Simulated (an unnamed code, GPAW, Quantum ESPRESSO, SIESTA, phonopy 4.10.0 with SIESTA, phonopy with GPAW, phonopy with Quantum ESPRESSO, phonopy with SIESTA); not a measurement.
# SnO2 (Cassiterite): frozen phonons in the unit cell, part 3 of 3

Aim: the zone-centre modes of SnO2 (Cassiterite) from the forces on displaced atoms, in more than one program.

Quantum ESPRESSO 7.5; DFT LDA, plane waves, GBRV ultrasoft pseudopotentials (first level; the others are named where they enter).

So far, highest optical zone-centre mode (no LO-TO term) (cm⁻¹): step 5 (from forces to phonons, Quantum ESPRESSO LDA (own cell)) 756; step 8 (from forces to phonons, GPAW LDA (own cell)) 756.

### Step 12. Force constants by phonopy, SIESTA LDA DZP (own cell)

Level of this step: DFT LDA, numerical atomic orbitals (DZP), PseudoDojo norm-conserving pseudopotentials converted to PSML (phonopy 4.10.0 with SIESTA).

phonons.py reads:

```python
import numpy as np
import phonopy

ph = phonopy.load('phonopy_disp.yaml', produce_fc=False, is_nac=False)
f = np.load('forces.npy')
ph.forces = f - f.mean(axis=1, keepdims=True)
ph.produce_force_constants()
ph.symmetrize_force_constants()
ph.run_qpoints([[0, 0, 0]])
print('THz', np.round(ph.qpoints.frequencies[0], 3))
ph.set_irreps([0, 0, 0], degeneracy_tolerance=0.05)
ph.show_irreps()
```

The run is started by

```bash
$ python phonons.py
```

What it wrote:

```text
THz [-0.     0.     0.     1.43   4.054  5.318  5.318  8.357  8.357  8.995
 14.218 14.329 14.329 17.16  18.065 18.065 19.371 22.529]

-------------------------------
  Irreducible representations
-------------------------------
q-point: [0. 0. 0.]
Point group: 4/mmm
Point group at q-point: 4/mmm

Original rotation matrices:

     1         2         3         4         5         6
 --------  --------  --------  --------  --------  --------
  1  0  0  -1  0  0   0 -1  0   0  1  0  -1  0  0   1  0  0
  0  1  0   0 -1  0   1  0  0  -1  0  0   0 -1  0   0  1  0
  0  0  1   0  0 -1   0  0  1   0  0 -1   0  0  1   0  0 -1

     7         8         9        10        11        12
 --------  --------  --------  --------  --------  --------
[...]
13        14        15        16
 --------  --------  --------  --------
 -1  0  0   1  0  0   0  1  0   0 -1  0
  0  1  0   0 -1  0   1  0  0  -1  0  0
  0  0 -1   0  0  1   0  0 -1   0  0  1

Transformation matrix:

 1.000  0.000  0.000
 0.000  1.000  0.000
 0.000  0.000  1.000

Rotation matrices after transformation matrix:

[...]
-1  0  0   1  0  0   0  1  0   0 -1  0
  0  1  0   0 -1  0   1  0  0  -1  0  0
  0  0 -1   0  0  1   0  0 -1   0  0  1

Character table:

  1 (  -0.000): Not found. Try adjusting tolerance value in IRREPS.
    ( 3,   0.0) ( 3, 180.0) ( 1,   0.0) ( 1, 180.0) ( 1, 180.0) ( 1,   0.0)
    ( 1,   0.0) ( 1, 180.0) ( 1, 180.0) ( 1,   0.0) ( 1, 180.0) ( 1,   0.0)
    ( 1, 180.0) ( 1,   0.0) ( 1, 180.0) ( 1,   0.0)

  4 (   1.430): B1g
    ( 1,   0.0) ( 1,   0.0) ( 1, 180.0) ( 1, 180.0) ( 1,   0.0) ( 1,   0.0)
[...]
( 1,   0.0) ( 1,   0.0) ( 1, 180.0) ( 1, 180.0)

  5 (   4.054): B1u
[...]
( 1,   0.0) ( 1, 180.0) ( 1, 180.0) ( 1,   0.0)

  6 (   5.318): Eu
[...]
8 (   8.357): Eu
[...]
10 (   8.995): A2g
[...]
11 (  14.218): A2u
[...]
12 (  14.329): Eg
[...]
14 (  17.160): B1u
[...]
15 (  18.065): Eu
[...]
17 (  19.371): A1g
[...]
( 1,   0.0) ( 1,   0.0) ( 1,   0.0) ( 1,   0.0)

 18 (  22.529): B2g
    ( 1,   0.0) ( 1,   0.0) ( 1, 180.0) ( 1, 180.0) ( 1,   0.0) ( 1,   0.0)
    ( 1, 180.0) ( 1, 180.0) ( 1, 180.0) ( 1, 180.0) ( 1,   0.0) ( 1,   0.0)
    ( 1, 180.0) ( 1, 180.0) ( 1,   0.0) ( 1,   0.0)
```

Worked out from the results:

```
highest optical zone-centre mode (no LO-TO term) : 751.5 cm⁻¹
lowest optical zone-centre mode                  : 47.71 cm⁻¹
```

No LO-TO term; unit eigenvectors of the mass-weighted matrix. The modes at Γ (shares of kinetic energy by element, %):

```
mode  frequency (cm⁻¹)  Sn %  O %
   1               0.0    79   21
   2               0.0    79   21
   3               0.0    79   21
   4              47.7     0  100
   5             135.2    91    9
   6             177.4    16   84
   7             177.4    16   84
   8             278.8    97    3
   9             278.8    97    3
  10             300.0     0  100
  11             474.3    21   79
  12             478.0     0  100
  13             478.0     0  100
  14             572.4     9   91
  15             602.6     8   92
  16             602.6     8   92
  17             646.1     0  100
  18             751.5     0  100
```

The highest optical mode goes from 756 cm⁻¹ in the first level to 751 cm⁻¹, in a cell 2.3 % larger, which alone would push it that way.

### Step 13. The two compared: Quantum ESPRESSO LDA GBRV ultrasoft 45 (own cell) and SIESTA LDA DZP (own cell)

Modes are paired by rank here, not by symmetry.

Numbers from this step:

```yaml
root_mean_square_difference: 25.49 cm⁻¹
largest_difference: 52.33 cm⁻¹
```

The 12 of 15 modes that differ most. Frequencies side by side:

```csv
q (reciprocal lattice),mode,Quantum ESPRESSO LDA GBRV ultrasoft 45 (own cell) (cm⁻¹),SIESTA LDA DZP (own cell) (cm⁻¹)
0 0 0,4,100,47.71
0 0 0,5,146,135.2
0 0 0,6,222.4,177.4
0 0 0,7,222.4,177.4
0 0 0,8,280.7,278.8
0 0 0,10,346.4,300
0 0 0,11,464.2,474.3
0 0 0,12,468.8,478
0 0 0,13,468.8,478
0 0 0,14,562.9,572.4
0 0 0,17,629.1,646.1
0 0 0,18,755.8,751.5
```

The largest difference on the solved modes is 52.3 cm⁻¹, 6.9 % of the first level's highest frequency, between 100 and 48 cm⁻¹ as paired by rank.

### Step 14. The ladder

Results are set side by side.

Optical modes at the zone centre, no LO-TO term. Levels:

| level | volume (Å³/atom) | highest (cm⁻¹) | median (cm⁻¹) | lowest optical (cm⁻¹) | imaginary modes |
| --- | --- | --- | --- | --- | --- |
| Quantum ESPRESSO LDA GBRV ultrasoft 45 (own cell) | 11.9 | 755.8 | 464.2 | 100 | 0 |
| GPAW LDA 650 (own cell) | 11.75 | 755.6 | 458.6 | 108.7 | 0 |
| SIESTA LDA DZP (own cell) | 12.17 | 751.5 | 474.3 | 47.7 | 0 |

The highest mode spans 751.5 to 755.8 cm⁻¹ over the rows.

### Step 15. Outcome

```json
{
 "space group after relaxation": "P4_2/mnm",
 "highest and lowest optical mode, Quantum ESPRESSO LDA GBRV ultrasoft 45 (own cell)": "756 and 100 cm⁻¹",
 "highest and lowest optical mode, GPAW LDA 650 (own cell)": "756 and 109 cm⁻¹",
 "highest and lowest optical mode, SIESTA LDA DZP (own cell)": "752 and 48 cm⁻¹",
 "highest optical zone-centre mode (no LO-TO term) (first level)": "755.8 cm⁻¹"
}
```

What this shows: With Quantum ESPRESSO LDA the optical modes of SnO2 (Cassiterite) at the zone centre run from 100 to 756 cm⁻¹, so it is stable at Γ. Without the LO-TO term the highest polar mode is the transverse one. Each in its own relaxed cell, GPAW LDA 650 misses Quantum ESPRESSO LDA GBRV ultrasoft 45 by 0.59 %, and SIESTA LDA DZP, the farthest, misses it by 3.4 % of its highest frequency (root mean square). GPAW LDA 650 (own cell) and SIESTA LDA DZP (own cell) stand 3.8 % apart by the same measure. Where modes are paired by rank, a crossing of modes can hide larger changes than these shares show. No row of the table has an imaginary mode at the zone centre; other wavevectors were not solved. No LO-TO term was added to the displaced-cell results, so polar modes near Γ lack their splitting. These are harmonic frequencies at zero temperature: anharmonic shifts and linewidths and thermal expansion are left out. The unnamed code's run uses PAW files made for PBE under another functional.

Wall times in the study that this comes from, which may hold more runs than are used here (LDA, SnO2, 6 atoms), on shared hosts:

| program | run | k-mesh | cutoff | basis | supercell | hardware | wall time |
| --- | --- | --- | --- | --- | --- | --- | --- |
| unnamed code | SCF | 4×4×6 | 420 eV | – | – | 4 threads of Intel Xeon at 2.70GHz | 1.9 s |

[Host names and launcher messages were left out of these logs when they were recorded.]

[Logs are printed without paths, hosts, clocks, repeated set-up lines and the standing remarks that a program may print on its own settings, such as how far it seeks lower states.]

[Hosts, paths, dates, database ids (printed as entryN), source tags and the programs' standing remarks are cut or masked in the printed files.]
